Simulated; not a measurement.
# Li2O (Fm-3m): from the cell to its phonons

Wanted: vibrations and spectra of Li2O (Fm-3m); the cell is already relaxed. After the zone centre comes a 4×4×4 q mesh on a 8×8×8 k mesh.

Main program and level: unnamed code; DFT PBE, scalar-relativistic, plane waves, PAW.

Experimental background.

“Metastable Cation-Disordered Niobium Tungsten Oxides as Li-ion Battery Anode Materials” (2023, arxiv:2306.08735) reports for Li2O, antifluorite, by Raman spectroscopy (reference compound, spectrum in the supplementary information): Raman mode (T2g) about 520 cm⁻¹ [reference compound quoted in passing for comparison; spectrum shown only in the …].

Report form: the programs' logs are mostly left out.

## (1) The starting structure

The structure is cubic, space group Fm-3m (No. 225). Conventional cell: a = 4.626 Å, b = 4.626 Å, c = 4.626 Å, α = 90.00°, β = 90.00°, γ = 90.00°. Li has 4 O at 2.00 Å nearest. O has 8 Li at 2.00 Å nearest. Farther neighbours and most contacts between anions are not listed.

## (2) Zone-centre response

The cell comes from relaxations at this level that are not shown. The zone centre comes first: it holds the modes that light can see, as far as symmetry allows. The response to a homogeneous field gives the Born charges and the dielectric tensor.

Contents of input.yaml:

```yaml
crystal:
  lattice:
    - [0.0, 2.3130253884, 2.3130253884]
    - [2.3130253884, 0.0, 2.3130253884]
    - [2.3130253884, 2.3130253884, 0.0]
  atoms:
    - { symbol: Li, position: [0.25, 0.25, 0.25] }
    - { symbol: Li, position: [0.75, 0.75, 0.75] }
    - { symbol: O, position: [0.0, 0.0, 0.0] }
kpoints:
  mp_grid: { grid: [8, 8, 8] }
hamiltonian:
  xc: pbe
scf:
  occupations: { method: fixed }
output:
  eigenvalues: true
phonons:
  method: dfpt
  dielectric: true
  rigid_motions: translations
```

Launch:

```sh
dft run input.yaml --threads 4 --pin off --max-ram 7168MiB --backend cpu --events-out ev --progress --plain --runs-dir out
```

The job ended after 2.4 s (4 threads of Arm Neoverse V2, shared host; peak memory 0.36 GiB; 8.5 s of CPU time).

This step gave:

```
gap on the k-mesh                                       : 4.984 eV
volume per atom                                         : 8.250 Å³
sum-rule residual before enforcement                    : 5.14e-4 eV/Å²
miss of the charge sum rule                             : 3.45e-6 e
point group                                             : m-3m
highest optical mode at the zone centre (no LO-TO term) : 519.4 cm⁻¹
lowest optical zone-centre mode                         : 422.2 cm⁻¹
mean high-frequency dielectric constant                 : 2.916
largest Born charge (third of the trace)                : -1.810 e
mean static dielectric constant                         : 7.835
top of the zone-centre spectrum with the field          : 692.1 cm⁻¹
```

Without the LO-TO term. Patterns of degenerate modes are one choice out of their space. The modes at Γ (shares of kinetic energy by element, %):

| mode | frequency (cm⁻¹) | symmetry | Li % | O % |
| --- | --- | --- | --- | --- |
| 1 | 0.0 | acoustic | 46 | 54 |
| 2 | 0.0 | acoustic | 46 | 54 |
| 3 | 0.0 | acoustic | 46 | 54 |
| 4 | 422.2 | T1u | 54 | 46 |
| 5 | 422.2 | T1u | 54 | 46 |
| 6 | 422.2 | T1u | 54 | 46 |
| 7 | 519.4 | T2g | 100 | 0 |
| 8 | 519.4 | T2g | 100 | 0 |
| 9 | 519.4 | T2g | 100 | 0 |

Displacements in mode 6 (422.2 cm⁻¹), the largest set to 1:
```
Li1  0.00  0.21 -1.00
Li2  0.00  0.21 -1.00
O3   0.00 -0.18  0.87
```

Displacements in mode 9 (519.4 cm⁻¹), the largest set to 1:
```
Li1  0.00  1.00 -0.88
Li2  0.00 -1.00  0.88
O3   0.00  0.00  0.00
```

Optical modes at the zone centre, without and with the macroscopic field of the longitudinal modes; each column is sorted by frequency, so a row need not hold one and the same mode. Modes with and without the field, by row:

| rank among optical modes | no field (cm⁻¹) | q along (1, 0, 0) (cm⁻¹) |
| --- | --- | --- |
| 1 | 422.2 | 422.2 |
| 2 | 422.2 | 422.2 |
| 3 | 422.2 | 519.4 |
| 4 | 519.4 | 519.4 |
| 5 | 519.4 | 519.4 |
| 6 | 519.4 | 692.1 |

Born charge (rows field, columns displacement) (e), principal values of the symmetric part by kind of site:

| atom | atoms with these values | low | middle | high | mean |
| --- | --- | --- | --- | --- | --- |
| Li1 | 2 | 0.91 | 0.91 | 0.91 | 0.91 |
| O3 | 1 | -1.81 | -1.81 | -1.81 | -1.81 |

In full for Li1:

```
0.91 0.00 0.00
0.00 0.91 0.00
0.00 0.00 0.91
```

High-frequency dielectric tensor:

```
2.92 0.00 0.00
0.00 2.92 0.00
0.00 0.00 2.92
```

Static dielectric tensor (ions relaxed, fixed cell):

```
7.84 0.00 0.00
0.00 7.84 0.00
0.00 0.00 7.84
```

Transverse modes. Infrared lines, with heights relative to the strongest:

| position (cm⁻¹) | label | relative intensity |
| --- | --- | --- |
| 422 | T1u | 100 |
| 519 | T2g | 0.0 |

Before it was imposed, the acoustic sum rule was missed by 5.1e-4 eV/Å² and the charge sum rule by 3.5e-6 e. Small misses are needed for a sound result but don't prove that mesh and cutoff are converged. The lowest optical mode is real, 422 cm⁻¹.

## (3) Phonons on a q mesh

Stability and thermal properties need the whole zone. Linear response on a 4×4×4 q mesh gives force constants as far as a supercell of that size would, and the tensors from the zone-centre run are typed in so that the long-range dipole term is interpolated apart.

input.yaml, the sections that differ from step 2:

```yaml
phonons:
  method: dfpt
  qmesh: [4, 4, 4]
  temperatures: { t_max: 1000, t_step: 50 }
  qpath:
    path:
      - [[0.0, 0.0, 0.0], [0.5, 0.0, 0.5], [0.625, 0.25, 0.625]]
      - [[0.375, 0.375, 0.75], [0.0, 0.0, 0.0], [0.5, 0.5, 0.5], [0.5, 0.25, 0.75], [0.5, 0.0, 0.5]]
    npoints: 10
  non_analytic_term:
    high_frequency_dielectric_tensor: [[2.916, 0.0, 0.0], [0.0, 2.916, 0.0], [0.0, 0.0, 2.916]]
    born_effective_charges:
      - { species: Li, tensor: [[0.9052, 0.0, 0.0], [0.0, 0.9052, 0.0], [0.0, 0.0, 0.9052]] }
      - { species: Li, tensor: [[0.9052, 0.0, 0.0], [0.0, 0.9052, 0.0], [0.0, 0.0, 0.9052]] }
      - { species: O, tensor: [[-1.8105, 0.0, 0.0], [0.0, -1.8105, 0.0], [0.0, 0.0, -1.8105]] }
    source: "zone-centre run at this cell"
# crystal, kpoints, hamiltonian, scf, output: as in step 2
```

Elapsed: 22 s, on 4 threads; peak memory 0.61 GiB; 83 s of CPU time.

This step gave:

| Property | Result |
| --- | --- |
| sum-rule residual before enforcement | 7.40e-5 eV/Å² |
| lowest frequency on the path | 0 cm⁻¹ |
| highest frequency on the path or at a solved wavevector | 714.4 cm⁻¹ |
| mean frequency | 419.4 cm⁻¹ |
| Debye temperature (second moment) | 819 K |
| logarithmic mean frequency | 394.7 cm⁻¹ |
| lowest mode on the q mesh (acoustic modes at Γ apart) | 173.1 cm⁻¹ |
| zero-point energy per atom | 78 meV |
| heat capacity at 300 K | 17.84 J/(mol atoms K) |
| vibrational entropy at 300 K | 13.08 J/(mol atoms K) |

Frequencies (cm⁻¹) solved at each irreducible wavevector; negative means imaginary. Frequencies by wavevector, by row:

| q in reciprocal lattice units | star | mode 1 | mode 2 | mode 3 | mode 4 | mode 5 | mode 6 | mode 7 | mode 8 | mode 9 |
| --- | --- | --- | --- | --- | --- | --- | --- | --- | --- | --- |
| 0 0 0 | 1 | 0 | 0 | 0 | 422.2 | 422.2 | 422.2 | 519.4 | 519.4 | 519.4 |
| 0 0 0.25 | 8 | 183.9 | 183.9 | 257.8 | 424.7 | 424.7 | 497.2 | 497.2 | 519.7 | 652 |
| 0 0 -0.5 | 4 | 275 | 275 | 394.2 | 440.1 | 440.1 | 452.9 | 452.9 | 554.7 | 557.3 |
| 0 0.25 0.25 | 6 | 173.1 | 173.1 | 326.9 | 396.9 | 396.9 | 398.5 | 547.3 | 547.3 | 699.7 |
| 0 0.25 -0.5 | 24 | 275.2 | 292.7 | 313.3 | 369.4 | 375.3 | 442.8 | 536.5 | 563.6 | 659.1 |
| 0 0.25 -0.25 | 12 | 220 | 284.6 | 369.1 | 397.1 | 407.3 | 442.8 | 477.7 | 579.8 | 628.1 |
| 0 -0.5 -0.5 | 3 | 215.1 | 260.5 | 260.5 | 356.5 | 356.5 | 460.1 | 573.5 | 573.5 | 714.4 |
| 0.25 -0.5 -0.25 | 6 | 233.1 | 244.4 | 362.4 | 409.5 | 409.5 | 451 | 451 | 625.2 | 648 |

Interpolated from a 4×4×4 q mesh, with the LO-TO term (at Γ the limit along the path; where Γ stands inside the path, tables give the limit on arrival). Phonon branches along the path, in cm⁻¹:

| point | branch 1 | branch 2 | branch 3 | branch 4 | branch 5 | branch 6 | branch 7 | branch 8 | branch 9 |
| --- | --- | --- | --- | --- | --- | --- | --- | --- | --- |
| Γ | 0 | 0 | 0 | 422 | 422 | 519 | 519 | 519 | 692 |
| halfway | 173 | 173 | 327 | 397 | 397 | 398 | 547 | 547 | 700 |
| X | 215 | 260 | 260 | 356 | 356 | 460 | 574 | 574 | 714 |
| halfway | 219 | 274 | 280 | 352 | 370 | 454 | 566 | 573 | 702 |
| U | 227 | 311 | 326 | 339 | 396 | 440 | 544 | 574 | 671 |
| jump to K | 227 | 311 | 326 | 339 | 396 | 440 | 544 | 574 | 671 |
| halfway | 184 | 235 | 306 | 399 | 451 | 452 | 479 | 557 | 649 |
| Γ | 0 | 0 | 0 | 422 | 422 | 519 | 519 | 519 | 692 |
| halfway | 184 | 184 | 258 | 425 | 425 | 497 | 497 | 520 | 652 |
| L | 275 | 275 | 394 | 440 | 440 | 453 | 453 | 555 | 557 |
| halfway | 288 | 296 | 332 | 371 | 419 | 455 | 480 | 590 | 619 |
| W | 233 | 244 | 362 | 410 | 410 | 451 | 451 | 625 | 648 |
| halfway | 222 | 254 | 325 | 359 | 374 | 449 | 540 | 590 | 691 |
| X | 215 | 260 | 260 | 356 | 356 | 460 | 574 | 574 | 714 |

Tetrahedra on a 24×24×24 mesh, mean over bins of 10 cm-1. Interpolated from a 4×4×4 q mesh. The phonon density of states by wavenumber; read off at these points:

| wavenumber (cm⁻¹) | phonon density of states (1/cm⁻¹/cell) |
| --- | --- |
| 5 | 0 |
| 25 | 4.0e-5 |
| 55 | 3.0e-4 |
| 75 | 5.7e-4 |
| 105 | 0.00117 |
| 125 | 0.00174 |
| 155 | 0.00291 |
| 175 | 0.00404 |
| 205 | 0.0066 |
| 225 | 0.0141 |
| 245 | 0.0212 |
| 255 | 0.0222 |
| 275 | 0.0211 |
| 295 | 0.0178 |
| 325 | 0.0103 |
| 345 | 0.0177 |
| 375 | 0.0345 |
| 395 | 0.0348 |
| 405 | 0.0365 |
| 425 | 0.0185 |
| 445 | 0.0314 |
| 475 | 0.0148 |
| 495 | 0.0133 |
| 515 | 0.0132 |
| 545 | 0.0162 |
| 565 | 0.0180 |
| 575 | 0.0208 |
| 595 | 0.0106 |
| 615 | 0.00787 |
| 645 | 0.0130 |
| 665 | 0.0107 |
| 695 | 0.00651 |
| 715 | 6.8e-4 |

The partial phonon density of states has structure finer than the step of the table below, so its rows give means over 25 cm⁻¹, whole bins alone (the curve runs from -10 to 746 cm⁻¹). Peaks (cm⁻¹: height): Li 237.1: 0.0165, 408.2: 0.0161, 455.8: 0.0172, 574.6: 0.0188, 645.9: 0.0107; O 284.7: 0.00919, 398.7: 0.0209, 441.5: 0.0170.

Phonopy on the run's constants, 21x21x21 mesh, Gaussian sigma 5.4 cm-1. Interpolated from a 4×4×4 q mesh. The partial phonon density of states by wavenumber; means over each step; values in 1/cm⁻¹/cell:

| wavenumber (cm⁻¹) | Li | O |
| --- | --- | --- |
| 25 | 3.2e-5 | 3.8e-5 |
| 50 | 1.1e-4 | 1.3e-4 |
| 75 | 2.7e-4 | 3.0e-4 |
| 100 | 5.4e-4 | 6.1e-4 |
| 125 | 8.6e-4 | 9.3e-4 |
| 150 | 0.00133 | 0.00139 |
| 175 | 0.00207 | 0.00202 |
| 200 | 0.00338 | 0.00282 |
| 225 | 0.0109 | 0.00406 |
| 250 | 0.0161 | 0.00542 |
| 275 | 0.0122 | 0.00797 |
| 300 | 0.00878 | 0.00772 |
| 325 | 0.00646 | 0.00645 |
| 350 | 0.00787 | 0.0108 |
| 375 | 0.0110 | 0.0182 |
| 400 | 0.0149 | 0.0187 |
| 425 | 0.0132 | 0.0112 |
| 450 | 0.0157 | 0.0109 |
| 475 | 0.0124 | 0.00146 |
| 500 | 0.0127 | 4.2e-4 |
| 525 | 0.0151 | 1.8e-4 |
| 550 | 0.0162 | 5.7e-4 |
| 575 | 0.0172 | 1.0e-3 |
| 600 | 0.00947 | 7.3e-4 |
| 625 | 0.00852 | 0.00130 |
| 650 | 0.00992 | 0.00189 |
| 675 | 0.00798 | 0.00204 |
| 700 | 0.00458 | 7.8e-4 |
| 725 | 3.2e-4 | 1.2e-5 |

Harmonic thermodynamic functions per atom, from the density of states. Interpolated from a 4×4×4 q mesh. Thermodynamic functions, by row:

| T (K) | F_vib (meV/atom) | S (J/mol-atom/K) | C_V (J/mol-atom/K) |
| --- | --- | --- | --- |
| 0 | 78 | 0 | 0 |
| 50 | 77.98 | 0.13 | 0.464 |
| 100 | 77.67 | 1.318 | 3.85 |
| 200 | 73.65 | 6.841 | 12.69 |
| 300 | 63.29 | 13.08 | 17.84 |
| 400 | 46.8 | 18.61 | 20.48 |
| 500 | 24.99 | 23.35 | 21.93 |
| 600 | -1.38 | 27.43 | 22.78 |
| 700 | -31.7 | 30.99 | 23.32 |
| 800 | -65.48 | 34.13 | 23.69 |
| 900 | -102.3 | 36.94 | 23.94 |
| 1000 | -141.9 | 39.47 | 24.13 |

Harmonic mean-square displacement, third of the trace. Interpolated from a 4×4×4 q mesh. Mean square displacements, by row:

| T (K) | Li1 U_eq (Å²) | Li2 U_eq (Å²) | O3 U_eq (Å²) |
| --- | --- | --- | --- |
| 0 | 0.00627 | 0.00627 | 0.0032 |
| 100 | 0.00663 | 0.00663 | 0.00347 |
| 300 | 0.01014 | 0.01014 | 0.00574 |
| 600 | 0.01762 | 0.01762 | 0.01029 |

Symmetry leaves 8 wavevectors to solve. The lowest mode among them, the acoustic zeros apart, lies at q = (0, 0.25, 0.25) and is real, 173 cm⁻¹.

## (4) The same by displaced supercells

Finite displacements in a 2×2×2 supercell give force constants from forces alone. They are exact at the wavevectors that the supercell holds, where they check the linear-response result.

input.yaml, as its differences from that of step 3:

```diff
@@ -18,4 +18,4 @@
 phonons:
-  method: dfpt
-  qmesh: [4, 4, 4]
+  method: fd
+  supercell: [2, 2, 2]
   temperatures: { t_max: 1000, t_step: 50 }
```

Run time: 8.1 s. Hardware: 4 threads; peak memory 0.72 GiB.

Numbers from this step:

| Item | Value |
| --- | --- |
| atoms in the supercell | 24 |
| sum-rule residual before enforcement | 2.40e-4 eV/Å² |

Interpolated from a 2×2×2 supercell, rough between the solved points, with the LO-TO term (at Γ the limit along the path; where Γ stands inside the path, tables give the limit on arrival). Phonon branches along the path, in cm⁻¹:

| point | branch 1 | branch 2 | branch 3 | branch 4 | branch 5 | branch 6 | branch 7 | branch 8 | branch 9 |
| --- | --- | --- | --- | --- | --- | --- | --- | --- | --- |
| Γ | 0 | 0 | 0 | 422 | 422 | 519 | 519 | 519 | 692 |
| halfway | 182 | 182 | 340 | 384 | 384 | 397 | 547 | 547 | 694 |
| X | 215 | 260 | 260 | 356 | 356 | 460 | 574 | 574 | 714 |
| halfway | 216 | 273 | 284 | 353 | 367 | 451 | 566 | 574 | 704 |
| U | 221 | 307 | 336 | 342 | 388 | 427 | 547 | 578 | 676 |
| jump to K | 221 | 307 | 336 | 342 | 388 | 427 | 547 | 578 | 676 |
| halfway | 188 | 240 | 320 | 382 | 450 | 455 | 479 | 558 | 644 |
| Γ | 0 | 0 | 0 | 422 | 422 | 519 | 519 | 519 | 692 |
| halfway | 190 | 190 | 268 | 423 | 423 | 496 | 496 | 518 | 649 |
| L | 275 | 275 | 394 | 440 | 440 | 453 | 453 | 555 | 557 |
| halfway | 281 | 304 | 322 | 369 | 416 | 462 | 473 | 600 | 616 |
| W | 212 | 258 | 360 | 402 | 402 | 450 | 450 | 636 | 652 |
| halfway | 214 | 259 | 327 | 358 | 369 | 443 | 540 | 594 | 694 |
| X | 215 | 260 | 260 | 356 | 356 | 460 | 574 | 574 | 714 |

Tetrahedra on a 24×24×24 mesh, mean over bins of 10 cm-1. Interpolated from a 2×2×2 supercell, rough between the solved points. Phonon density of states against wavenumber; read off at these points:

| wavenumber (cm⁻¹) | phonon density of states (1/cm⁻¹/cell) |
| --- | --- |
| 5 | 0 |
| 35 | 1.0e-4 |
| 75 | 4.9e-4 |
| 105 | 0.00104 |
| 145 | 0.00219 |
| 175 | 0.0036 |
| 205 | 0.00601 |
| 235 | 0.0210 |
| 245 | 0.0170 |
| 265 | 0.0224 |
| 275 | 0.0215 |
| 305 | 0.0178 |
| 345 | 0.0202 |
| 375 | 0.0398 |
| 415 | 0.0218 |
| 435 | 0.0317 |
| 445 | 0.0214 |
| 475 | 0.0154 |
| 515 | 0.0135 |
| 545 | 0.0154 |
| 575 | 0.0176 |
| 615 | 0.0111 |
| 645 | 0.0114 |
| 685 | 0.0101 |
| 715 | 5.7e-4 |

At Γ the two methods differ by at most 0.0 cm⁻¹.

## (5) Results

```json
{"space group (within 0.01 Å)": "Fm-3m", "volume per atom": "8.25 Å³", "gap on the k-mesh": "4.98 eV", "highest optical mode at the zone centre (no LO-TO term)": "519 cm⁻¹", "top of the zone-centre spectrum with the field": "692 cm⁻¹", "lowest optical zone-centre mode": "422 cm⁻¹", "mean high-frequency dielectric constant": "2.92", "mean static dielectric constant": "7.84", "largest Born charge (third of the trace)": "-1.81 e", "lowest mode on the q mesh (acoustic modes at Γ apart)": "173 cm⁻¹", "highest frequency on the path or at a solved wavevector": "714 cm⁻¹", "zero-point energy per atom": "78 meV", "heat capacity at 300 K": "17.8 J/(mol atoms K)", "vibrational entropy at 300 K": "13.1 J/(mol atoms K)", "Debye temperature (second moment)": "819 K", "imaginary modes on the 4×4×4 q mesh": "none"}
```

The structure is a minimum as far as tested: no mode is imaginary at the 8 irreducible wavevectors of the 4×4×4 mesh, and the softest away from the acoustic zeros lies at 173 cm⁻¹. Without the field, the optical modes at Γ span 422 to 519 cm⁻¹. The highest mode in this list at Γ, 519.4 cm⁻¹, is mostly motion of Li (100 % of the kinetic energy). With the macroscopic field of the longitudinal modes the top of the zone-centre spectrum lies at 692 cm⁻¹, against 519 cm⁻¹ without it. Lattice motion raises the mean dielectric constant from 2.916 to 7.835. The strongest infrared line is at 422 cm⁻¹. Finite displacements and linear response differ by 0.0 cm⁻¹ in the highest zone-centre mode. The program warns that the interpolation holds no quadrupole term, so branches close to Γ can be off in this crystal. These are harmonic frequencies at zero temperature: anharmonic shifts, linewidths and thermal expansion are left out.

Computed beside measured:

| quantity | measured | PBE, PAW |
| --- | --- | --- |
| Raman mode, T2g (cm⁻¹) | 520 | 519 (-0.1 %) |

Measured values from arxiv:2306.08735 (2023).

How well it matches: The Raman mode is off by -0.1 %: good agreement. The grades are ours: good and fair within 3 and 7 % for the Raman mode. For Raman mode the calculation has a static lattice, without zero-point motion or thermal motion.

[Logs are printed without paths, hosts, clocks, repeated set-up lines and the standing remarks that a program may print on its own settings, such as how far it seeks lower states.]

[Hosts, paths, dates, database ids (printed as entryN), source tags and the programs' standing remarks are cut or masked in the printed files.]
